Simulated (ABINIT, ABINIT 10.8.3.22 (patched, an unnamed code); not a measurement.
# AlAs (F-43m): G0W0 on several meshes in ABINIT

Aim: the GW shift of AlAs (F-43m) against the k mesh.

Program: ABINIT 10.8.3.22 (patched build). Level of theory: LDA and many-body steps on it, plane waves. Results are calculated unless marked as measured.

## 1. Set-up

Symmetry: F-43m, No. 216, cubic system. Conventional cell: a = 5.661 Å, b = 5.661 Å, c = 5.661 Å, α = 90.00°, β = 90.00°, γ = 90.00°. Nearest to Al lie 4 As at 2.45 Å. Nearest to As lie 4 Al at 2.45 Å. Farther neighbours are not listed.

The cell and positions come from the Crystallography Open Database and are kept as given unless a step says otherwise.

## 2. Empty states on the mesh, 4×4×4 mesh, 90 bands

This step: ABINIT 10.8.3.22 (patched build); DFT, LDA, plane waves, norm-conserving pseudopotentials.

The sums over transitions need many empty states on a uniform mesh; this step solves for them.

File run.abi:

```
acell 3*1.0 Angstrom
rprim 
  -0.000000000000 2.830400000000 2.830400000000
  2.830400000000 0.000000000000 2.830400000000
  2.830400000000 2.830400000000 0.000000000000
ntypat 2
znucl 13 33
natom 2
typat 1 2
xred 
  0.000000000000 0.000000000000 0.000000000000
  0.250000000000 0.250000000000 0.250000000000
pp_dirpath "pseudos"
pseudos "Al.upf, As.upf"
ecut 34
ngkpt 4 4 4
nshiftk 1
shiftk 0 0 0
kptopt 1
chksymbreak 0
iscf -2
irdden 1
istwfk *1
nband 90
nbdbuf 8
tolwfr 1e-09
nstep 60
prtvol 0
indata_prefix "in"
outdata_prefix "out"
tmpdata_prefix "tmp"
```

Launch:

```console
> abinit run.abi > log
```

Numbers of over 12 decimals in the logs are rounded to 6 here.

Output:

```text
.Version 10.8.3.22 of ABINIT. v10.8.2 released Aug 2026.

 Symmetries : space group F-4 3 m (#216); Bravais cF (face-center cubic)
[... echo of the input left out ...]
== DATASET  1 ==================================================================
-   mpi_nproc: 1, omp_nthreads: -1 (-1 if OMP is not activated)

--- !DatasetInfo
iteration_state: {dtset: 1, }
dimensions: {natom: 2, nkpt: 8, mband: 90, nsppol: 1, nspinor: 1, nspden: 1, mpw: 2914, }
cutoff_energies: {ecut:  34.0, pawecutdg:  -1.0, }
[...]
2.61986    2.75124    2.75124    2.75124    2.75196    2.75196    2.90838    2.90838
   2.90838    2.98024    2.98024    2.98024    2.99050    2.99050    3.04423    3.04423
   3.04426    3.06113
 prteigrs : prtvol=0 or 1, do not print more k-points.

== END DATASET(S) ==============================================================
================================================================================

 -outvars: echo values of variables after computation  --------
            nband          90
             nkpt           8
          spgroup         216
 [... the other variables as echoed above ...]

 Calculation completed.
```

It took 89 s on 1 MPI rank of Intel Xeon Platinum 8375C at 2.90GHz (Ice Lake), shared host; peak memory 0.09 GiB.

Numbers from this step:

```
gap                                                           : 1.351 eV
k of the valence top                                          : 0, 0, 0
k of the conduction bottom                                    : 0.5, 0.5, 0
least direct gap                                              : 1.835 eV
k points computed                                             : 8
lowest point of the top converged band, above the valence top : 70.1548 eV
```

On this mesh the gap is 1.351 eV.

The density comes from a self-consistent run that is not shown.

## 3. Screening, 4×4×4 mesh, 39 bands, screening to 114.3 eV

The RPA dielectric matrix is built and inverted for each q.

This step: RPA screening on LDA, plane waves, norm-conserving pseudopotentials.

Changes to run.abi since step 2:

```diff
@@ -20,10 +20,11 @@
 chksymbreak 0
-iscf -2
-irdden 1
 istwfk *1
-nband 90
-nbdbuf 8
-tolwfr 1e-09
-nstep 60
-prtvol 0
+occopt 1
+irdwfk 1
+optdriver 3
+nband 39
+ecuteps 4.2
+inclvkb 2
+awtr 1
+symchi 1
 indata_prefix "in"
```

Launch:

```console
> abinit run.abi > log
```

Output:

```text
.Version 10.8.3.22 of ABINIT. v10.8.2 released Aug 2026.

 Symmetries : space group F-4 3 m (#216); Bravais cF (face-center cubic)
[... echo of the input left out ...]
== DATASET  1 ==================================================================
-   mpi_nproc: 1, omp_nthreads: -1 (-1 if OMP is not activated)

--- !DatasetInfo
iteration_state: {dtset: 1, }
dimensions: {natom: 2, nkpt: 8, mband: 39, nsppol: 1, nspinor: 1, nspden: 1, mpw: 2914, }
cutoff_energies: {ecut:  34.0, pawecutdg:  -1.0, }
electrons: {nelect:   1.80000000E+01, charge:   0.00000000E+00, occopt:   1.00000000E+00, tsmear:   1.00000000E-02, }

 SCREENING: Calculation of the susceptibility and dielectric matrices

 Based on a program developped by R.W. Godby, V. Olevano, G. Onida, and L. Reining.
 Incorporated in ABINIT by V. Olevano, G.-M. Rignanese, and M. Torrent.
.Using double precision arithmetic ; gwpc =  8

[... cell and pseudopotentials left out ...]
--------------------------------------------------------------------------------

 ==== K-mesh for the wavefunctions ====
 Number of points in the irreducible wedge :     8
[... list of points left out ...]
 Together with 24 symmetry operations and time-reversal symmetry
 yields    64 points in the full Brillouin Zone.

 ==== Q-mesh for the screening function ====
 Number of points in the irreducible wedge :     8
[... list of points left out ...]
 Together with 24 symmetry operations and time-reversal symmetry
 yields    64 points in the full Brillouin Zone.

 setmesh: FFT mesh size selected  =    27x   27x   27
          total number of points  =        19683

 vcoul_init : cutoff-mode = AUXILIARY_FUNCTION
 q-points for optical limit:   1
     1)      0.000010    0.000020    0.000030

- screening: taking advantage of time-reversal symmetry
- Maximum band index for partially occupied states nbvw = 9
- Remaining bands to be divided among processors   nbcw = 30
- Number of bands treated by each node ~30

 Number of electrons calculated from density =   18.0000; Expected =   18.0000
 average of density, n =  0.058817
 r_s =    1.5952
 omega_plasma =   23.3941 [eV]

 calculating chi0 at frequencies [eV] :
  1    0.000000E+00    0.000000E+00
  2    0.000000E+00    2.339413E+01

--------------------------------------------------------------------------------
  q-point number  1        q = ( 0.000000, 0.000000, 0.000000) [r.l.u.]
--------------------------------------------------------------------------------
[... chi0 elements left out ...]
 For q-point:  0.000010 0.000020 0.000030
  dielectric constant =  15.6257
  dielectric constant without local fields =  17.5351

  Average fulfillment of the sum rule on Im[epsilon] for q-point    1 :     37.81  [%]
[... wings left out ...]
  q-point number  2        q = ( 0.250000, 0.000000, 0.000000) [r.l.u.]
--------------------------------------------------------------------------------
[... chi0 elements left out ...]
  Average fulfillment of the sum rule on Im[epsilon] for q-point    2 :     48.57  [%]

 [... 6 further q-points ...]
```

Wall time 16 s (1 MPI rank); peak memory 0.18 GiB.

Numbers from this step:

```
ε∞ with local fields, on this mesh, along the program's q direction : 15.63
the same without local fields                                       : 17.54
plasma frequency                                                    : 23.39 eV
plane waves in the screening matrix                                 : 137
```

Local fields lower ε∞ by 11 %. On a Γ-centred mesh this coarse the value itself is usually too large, while a short band sum pulls it down.

## 4. 4×4×4

The self-energy is evaluated for the states that the input lists, and the levels follow from it, in one-shot runs by the linearised quasiparticle equation.

This step: G0W0 on LDA, plane waves, norm-conserving pseudopotentials.

Changes to run.abi since step 3:

```diff
@@ -23,8 +23,17 @@
 irdwfk 1
-optdriver 3
+optdriver 4
 nband 39
+gwcalctyp 0
+ecutsigx 34
+symsigma 1
+nkptgw 2
+kptgw 
+  0.0000000000 0.0000000000 0.0000000000
+  0.5000000000 0.5000000000 0.0000000000
+bdgw 
+  7 13
+  8 11
 ecuteps 4.2
-inclvkb 2
-awtr 1
-symchi 1
+irdscr 1
+ppmodel 1
 indata_prefix "in"
```

Launch:

```console
> abinit run.abi > log
```

Output:

```text
.Version 10.8.3.22 of ABINIT. v10.8.2 released Aug 2026.

 Symmetries : space group F-4 3 m (#216); Bravais cF (face-center cubic)
[... echo of the input left out ...]
== DATASET  1 ==================================================================
-   mpi_nproc: 1, omp_nthreads: -1 (-1 if OMP is not activated)

--- !DatasetInfo
iteration_state: {dtset: 1, }
dimensions: {natom: 2, nkpt: 8, mband: 39, nsppol: 1, nspinor: 1, nspden: 1, mpw: 2914, }
cutoff_energies: {ecut:  34.0, pawecutdg:  -1.0, }
electrons: {nelect:   1.80000000E+01, charge:   0.00000000E+00, occopt:   1.00000000E+00, tsmear:   1.00000000E-02, }

 SIGMA: Calculation of the GW corrections

 Based on a program developped by R.W. Godby, V. Olevano, G. Onida, and L. Reining.
 Incorporated in ABINIT by V. Olevano, G.-M. Rignanese, and M. Torrent.
.Using double precision arithmetic ; gwpc =  8

[... cell and pseudopotentials left out ...]
--------------------------------------------------------------------------------

 ==== K-mesh for the wavefunctions ====
 Number of points in the irreducible wedge :     8
[... list of points left out ...]
 Together with 24 symmetry operations and time-reversal symmetry
 yields    64 points in the full Brillouin Zone.

 ==== Q-mesh for screening function ====
 Number of points in the irreducible wedge :     8
[... list of points left out ...]
 Together with 24 symmetry operations and time-reversal symmetry
 yields    64 points in the full Brillouin Zone.

 vcoul_init : cutoff-mode = AUXILIARY_FUNCTION
 q-points for optical limit:   1
     1)      0.000010    0.000020    0.000030
 setmesh: FFT mesh size selected  =    40x   40x   40
          total number of points  =        64000

 Number of electrons calculated from density =   18.0000; Expected =   18.0000
 average of density, n =  0.058817
 r_s =    1.5952
 omega_plasma =   23.3941 [eV]

 === KS Band Gaps ===
  >>>> For spin  1
   Minimum direct gap =   1.8347 [eV], located at k-point      :   0.0000  0.0000  0.0000
   Fundamental gap    =   1.3509 [eV], Top of valence bands at :   0.0000  0.0000  0.0000
                                       Bottom of conduction at :   0.5000  0.5000  0.0000
 SIGMA fundamental parameters:
 PLASMON POLE MODEL  1
 number of plane-waves for SigmaX                 2891
 number of plane-waves for SigmaC and W            137
 number of plane-waves for wavefunctions          2891
 number of bands                                    39
 number of independent spin polarizations            1
 number of spinorial components                      1
 number of k-points in IBZ                           8
 number of q-points in IBZ                           8
 number of symmetry operations                      24
 number of k-points in BZ                           64
 number of q-points in BZ                           64
 number of frequencies for dSigma/dE                 9
 frequency step for dSigma/dE [eV]                0.25
 number of omega for Sigma on real axis              0
 max omega for Sigma on real axis  [eV]           0.00
 zcut for avoiding poles [eV]                     0.10

 EPSILON^-1 parameters (SCR file):
 dimension of the eps^-1 matrix on file            137
 dimension of the eps^-1 matrix used               137
 number of plane-waves for wavefunctions          2891
 number of bands                                    39
 number of q-points in IBZ                           8
 number of frequencies                               2
 number of real frequencies                          1
 number of imag frequencies                          1

 matrix elements of self-energy operator (all in [eV])

 Perturbative Calculation

--- !SelfEnergy_ee
iteration_state: {dtset: 1, }
kpoint     : [   0.000,    0.000,    0.000, ]
spin       : 1
KS_gap     :    1.835
QP_gap     :    2.882
Delta_QP_KS:    1.048
data: !SigmaeeData |
     Band     E0 <VxcDFT>   SigX SigC(E0)      Z dSigC/dE  Sig(E)    E-E0       E
        7   3.709 -12.770 -15.317   1.955   0.785  -0.274 -13.235  -0.464   3.244
        8   3.709 -12.770 -15.317   1.955   0.785  -0.274 -13.235  -0.464   3.244
        9   3.709 -12.770 -15.317   1.955   0.785  -0.274 -13.235  -0.464   3.244
       10   5.544 -11.842  -7.656  -3.450   0.792  -0.263 -11.259   0.583   6.127
       11   7.973  -9.499  -4.835  -3.984   0.785  -0.274  -8.965   0.534   8.507
       12   7.973  -9.499  -4.835  -3.984   0.785  -0.274  -8.965   0.534   8.507
       13   7.973  -9.499  -4.835  -3.984   0.785  -0.274  -8.965   0.534   8.507

--- !SelfEnergy_ee
iteration_state: {dtset: 1, }
kpoint     : [   0.500,    0.500,    0.000, ]
spin       : 1
KS_gap     :    3.523
QP_gap     :    4.501
Delta_QP_KS:    0.978
data: !SigmaeeData |
     Band     E0 <VxcDFT>   SigX SigC(E0)      Z dSigC/dE  Sig(E)    E-E0       E
        8   1.536 -11.442 -14.619   2.413   0.770  -0.298 -12.031  -0.589   0.947
        9   1.536 -11.442 -14.619   2.413   0.770  -0.298 -12.031  -0.589   0.947
       10   5.060  -8.534  -4.576  -3.472   0.801  -0.248  -8.145   0.389   5.449
       11   5.922  -9.156  -5.076  -3.452   0.798  -0.252  -8.655   0.501   6.423

== END DATASET(S) ==============================================================
================================================================================

 -outvars: echo values of variables after computation  --------
           etotal      0.0000000000E+00
            nband          39
             nkpt           8
          spgroup         216
 [... the other variables as echoed above ...]

 Calculation completed.
```

The job ended after 6.8 s (1 MPI rank; peak memory 0.18 GiB).

Numbers from this step:

```
G0W0 gap on the points computed              : 2.205 eV
starting gap on the mesh                     : 1.351 eV
k of the valence top                         : 0, 0, 0
k of the conduction bottom                   : 0.5, 0.5, 0
Z at the valence top                         : 0.785
Z at the conduction bottom                   : 0.801
least direct G0W0 gap on the computed points : 2.883 eV
```

The gap on the mesh goes from 1.35 eV to 2.20 eV, a correction of +0.85 eV.

## 5. Empty states on the mesh, 2×2×2 mesh, 43 bands

This step: DFT, LDA, plane waves, norm-conserving pseudopotentials.

Changes to run.abi since step 4:

```diff
@@ -15,3 +15,3 @@
 ecut 34
-ngkpt 4 4 4
+ngkpt 2 2 2
 nshiftk 1
@@ -20,20 +20,10 @@
 chksymbreak 0
+iscf -2
+irdden 1
 istwfk *1
-occopt 1
-irdwfk 1
-optdriver 4
-nband 39
-gwcalctyp 0
-ecutsigx 34
-symsigma 1
-nkptgw 2
-kptgw 
-  0.0000000000 0.0000000000 0.0000000000
-  0.5000000000 0.5000000000 0.0000000000
-bdgw 
-  7 13
-  8 11
-ecuteps 4.2
-irdscr 1
-ppmodel 1
+nband 43
+nbdbuf 4
+tolwfr 1e-09
+nstep 60
+prtvol 0
 indata_prefix "in"
```

Launch:

```console
> abinit run.abi > log
```

Output:

```text
.Version 10.8.3.22 of ABINIT. v10.8.2 released Aug 2026.

 Symmetries : space group F-4 3 m (#216); Bravais cF (face-center cubic)
[... echo of the input left out ...]
== DATASET  1 ==================================================================
-   mpi_nproc: 1, omp_nthreads: -1 (-1 if OMP is not activated)

--- !DatasetInfo
iteration_state: {dtset: 1, }
dimensions: {natom: 2, nkpt: 3, mband: 43, nsppol: 1, nspinor: 1, nspden: 1, mpw: 2914, }
cutoff_energies: {ecut:  34.0, pawecutdg:  -1.0, }
[...]
1.07847    1.08481    1.08481    1.08481    1.15177    1.15177    1.15177    1.44122
   1.46708    1.46708    1.46708    1.53602    1.53602    1.61876    1.61876    1.61876
   1.63259    1.63268    1.63986
 prteigrs : prtvol=0 or 1, do not print more k-points.

== END DATASET(S) ==============================================================
================================================================================

 -outvars: echo values of variables after computation  --------
            nband          43
             nkpt           3
          spgroup         216
 [... the other variables as echoed above ...]

 Calculation completed.
```

The job ended after 12 s (1 MPI rank; peak memory 0.06 GiB).

Numbers from this step:

```
gap                                                           : 1.351 eV
k of the valence top                                          : 0, 0, 0
k of the conduction bottom                                    : 0.5, 0.5, 0
least direct gap                                              : 1.835 eV
k points computed                                             : 3
lowest point of the top converged band, above the valence top : 35.02 eV
```

On this mesh the gap is 1.351 eV.

## 6. Screening, 2×2×2 mesh, 39 bands, screening to 114.3 eV

This step: RPA screening on LDA, plane waves, norm-conserving pseudopotentials.

Changes to run.abi since step 5:

```diff
@@ -20,10 +20,11 @@
 chksymbreak 0
-iscf -2
-irdden 1
 istwfk *1
-nband 43
-nbdbuf 4
-tolwfr 1e-09
-nstep 60
-prtvol 0
+occopt 1
+irdwfk 1
+optdriver 3
+nband 39
+ecuteps 4.2
+inclvkb 2
+awtr 1
+symchi 1
 indata_prefix "in"
```

Launch:

```console
> abinit run.abi > log
```

Output:

```text
.Version 10.8.3.22 of ABINIT. v10.8.2 released Aug 2026.

 Symmetries : space group F-4 3 m (#216); Bravais cF (face-center cubic)
[... echo of the input left out ...]
== DATASET  1 ==================================================================
-   mpi_nproc: 1, omp_nthreads: -1 (-1 if OMP is not activated)

--- !DatasetInfo
iteration_state: {dtset: 1, }
dimensions: {natom: 2, nkpt: 3, mband: 39, nsppol: 1, nspinor: 1, nspden: 1, mpw: 2914, }
cutoff_energies: {ecut:  34.0, pawecutdg:  -1.0, }
electrons: {nelect:   1.80000000E+01, charge:   0.00000000E+00, occopt:   1.00000000E+00, tsmear:   1.00000000E-02, }

 SCREENING: Calculation of the susceptibility and dielectric matrices

 Based on a program developped by R.W. Godby, V. Olevano, G. Onida, and L. Reining.
 Incorporated in ABINIT by V. Olevano, G.-M. Rignanese, and M. Torrent.
.Using double precision arithmetic ; gwpc =  8

[... cell and pseudopotentials left out ...]
--------------------------------------------------------------------------------

 ==== K-mesh for the wavefunctions ====
 Number of points in the irreducible wedge :     3
[... list of points left out ...]
 Together with 24 symmetry operations and time-reversal symmetry
 yields     8 points in the full Brillouin Zone.

 ==== Q-mesh for the screening function ====
 Number of points in the irreducible wedge :     3
[... list of points left out ...]
 Together with 24 symmetry operations and time-reversal symmetry
 yields     8 points in the full Brillouin Zone.

 setmesh: FFT mesh size selected  =    27x   27x   27
          total number of points  =        19683

 vcoul_init : cutoff-mode = AUXILIARY_FUNCTION
 q-points for optical limit:   1
     1)      0.000010    0.000020    0.000030

- screening: taking advantage of time-reversal symmetry
- Maximum band index for partially occupied states nbvw = 9
- Remaining bands to be divided among processors   nbcw = 30
- Number of bands treated by each node ~30

 Number of electrons calculated from density =   18.0000; Expected =   18.0000
 average of density, n =  0.058817
 r_s =    1.5952
 omega_plasma =   23.3941 [eV]

 calculating chi0 at frequencies [eV] :
  1    0.000000E+00    0.000000E+00
  2    0.000000E+00    2.339413E+01

--------------------------------------------------------------------------------
  q-point number  1        q = ( 0.000000, 0.000000, 0.000000) [r.l.u.]
--------------------------------------------------------------------------------
[... chi0 elements left out ...]
 For q-point:  0.000010 0.000020 0.000030
  dielectric constant =  41.8865
  dielectric constant without local fields =  49.9298

  Average fulfillment of the sum rule on Im[epsilon] for q-point    1 :     36.38  [%]
[... wings left out ...]
  q-point number  2        q = ( 0.500000, 0.000000, 0.000000) [r.l.u.]
--------------------------------------------------------------------------------
[... chi0 elements left out ...]
  Average fulfillment of the sum rule on Im[epsilon] for q-point    2 :     43.23  [%]

 [... 1 further q-points ...]
```

Elapsed: 3.2 s, on 1 MPI rank; peak memory 0.11 GiB.

Numbers from this step:

- ε∞ with local fields, on this mesh, along the program's q direction: 41.89
- the same without local fields: 49.93
- plasma frequency: 23.39 eV
- plane waves in the screening matrix: 137

(Part 1 of 2 ends here.)

[Paths, hosts, dates, memory and timing lines, banners, echoed tables and standing remarks are left out of the program output.]

[Logs are printed without paths, hosts, clocks, repeated set-up lines and the standing remarks that a program may print on its own settings, such as how far it seeks lower states.]

[Runs of the session that timed out or met a known fault of the program may be left out.]

[Hosts, paths, dates, database ids (printed as entryN), source tags and the programs' standing remarks are cut or masked in the printed files.]

[G0W0 gaps are taken among the corrected bands and points alone; a level outside them can change the order at an edge.]

[Where the unnamed code stands beside ABINIT at settings called matched, ABINIT's density can come from a denser mesh and the files from another edition; pairs whose starting gaps differed by over 0.03 eV were left out, so agreement reads better than it is.]
